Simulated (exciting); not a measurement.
Consider AgClO3, space group R3m.

```xyz
5
Lattice="2.7467 1.5858 2.9404 -2.7467 1.5858 2.9404 0.0000 -3.1716 2.9404" Properties=species:S:1:pos:R:3 pbc="T T T"
Ag    0.0000    0.0000    0.2059
Cl    0.0000    0.0000    4.4590
O     0.0000   -1.4015    5.0316
O    -1.2137    0.7008    5.0316
O     1.2137    0.7008    5.0316
```

Absorber: atom 1, with 3 O at 2.59 Å and 6 O at 2.95 Å (9-fold, site symmetry 3m). Method: exciting, all-electron LAPW+lo, LDA, exchange and screened direct term (singlet BSE), 3×3×3 shifted k points, 28 conduction bands, |G+q| up to 3 bohr⁻¹ (2 in the exchange term), full RPA screening with nempty = 54, Lorentzian half width 1.2 eV.

Q: What does the Ag L₃ spectrum look like, and is there a bound core exciton?

Bound core exciton? Yes on this mesh: the first bright state (over 5 % of the brightest) lies at -1.83 eV from the Kohn–Sham onset and at -2.15 eV from the lowest bare transition of its own mesh. Maxima (height): -1.7 eV (0.16), 9.1 eV (1.00) and 15.0 eV (0.95).

Energy from the Kohn–Sham onset, core level to the lowest empty state found on the meshes used; Im ε in relative units:

| E (eV) | Im ε |
| --- | --- |
| -6.5 | 0.03 |
| -6.0 | 0.03 |
| -5.5 | 0.03 |
| -5.0 | 0.04 |
| -4.5 | 0.05 |
| -4.0 | 0.06 |
| -3.5 | 0.07 |
| -3.0 | 0.09 |
| -2.5 | 0.13 |
| -2.0 | 0.16 |
| -1.5 | 0.16 |
| -1.0 | 0.14 |
| -0.5 | 0.13 |
| 0.0 | 0.14 |
| 0.5 | 0.15 |
| 1.0 | 0.17 |
| 1.5 | 0.19 |
| 2.0 | 0.22 |
| 2.5 | 0.25 |
| 3.0 | 0.29 |
| 3.5 | 0.31 |
| 4.0 | 0.32 |
| 4.5 | 0.32 |
| 5.0 | 0.32 |
| 5.5 | 0.35 |
| 6.0 | 0.38 |
| 6.5 | 0.42 |
| 7.0 | 0.48 |
| 7.5 | 0.59 |
| 8.0 | 0.75 |
| 8.5 | 0.91 |
| 9.0 | 0.99 |
| 9.5 | 0.98 |
| 10.0 | 0.91 |
| 10.5 | 0.83 |
| 11.0 | 0.78 |
| 11.5 | 0.78 |
| 12.0 | 0.79 |
| 12.5 | 0.82 |
| 13.0 | 0.86 |
| 13.5 | 0.90 |
| 14.0 | 0.92 |
| 14.5 | 0.94 |
| 15.0 | 0.95 |
| 15.5 | 0.94 |
| 16.0 | 0.90 |
| 16.5 | 0.83 |
| 17.0 | 0.76 |
| 17.5 | 0.69 |
| 18.0 | 0.63 |
| 18.5 | 0.60 |
| 19.0 | 0.58 |
| 19.5 | 0.55 |
| 20.0 | 0.52 |
| 20.5 | 0.49 |

With 27 k points the binding energies are rough, and fine structure above the first lines is partly noise of the mesh. Exchange and the short-range direct term aren't converged in the kernel cutoff. The zero comes from the unshifted 4×4×4 ground-state mesh; it is exact only where the band minimum lies on that mesh. The conduction states carry no spin here, so the exchange coupling to the spinor core hole is only partly held. This core level is treated alone, with no coupling to its spin–orbit partner. The Kohn–Sham onset, 3282 eV, is no photon energy (tabulated edge of the element: 3351 eV): the scale needs a rigid shift. No quasiparticle correction widens the gap or stretches the bands. Vibrations and energy-dependent lifetimes are left out. The structure is a Materials Project entry, computed there, and may be a hypothetical form.

Measured cost of this study's runs, whether or not they are used above (exciting, LDA, LAPW, AgClO3, 5 atoms), on shared hosts:

| run | k-mesh | empty bands | hardware | runs | wall time |
| --- | --- | --- | --- | --- | --- |
| SCF | 4×4×4 | – | 4 MPI ranks of Intel Xeon at 2.70GHz | 2 | 3.4 to 3.5 min each |
| core-level BSE | 3×3×3 | 28 | 4 MPI ranks of Intel Xeon at 2.70GHz | 2 | 13 to 23 min each |
| independent-particle core spectrum, from stored matrix elements | 3×3×3 | 28 | 4 threads of Intel Xeon at 2.70GHz | 1 | 3 s |
| core-level BSE without the direct term, from stored matrix elements | 3×3×3 | 28 | 4 threads of Intel Xeon at 2.70GHz | 1 | 33 s |
| SCF (altered settings) | 4×4×4 | – | 4 MPI ranks of Intel Xeon at 2.70GHz | 1 | 3.5 min |
| core-level BSE (altered settings) | 2×2×2 | 28 | 4 MPI ranks of Intel Xeon at 2.70GHz | 1 | 2.6 min |

Each time is that of one step. Some steps read the files of earlier runs, which need not all be listed here.

[Banner, clock and machine lines of the logs are left out without a mark of their own.]

[Logs are printed without paths, hosts, clocks, repeated set-up lines and the standing remarks that a program may print on its own settings, such as how far it seeks lower states.]

[Hosts, paths, dates, database ids (printed as entryN), source tags and the programs' standing remarks are cut or masked in the printed files.]
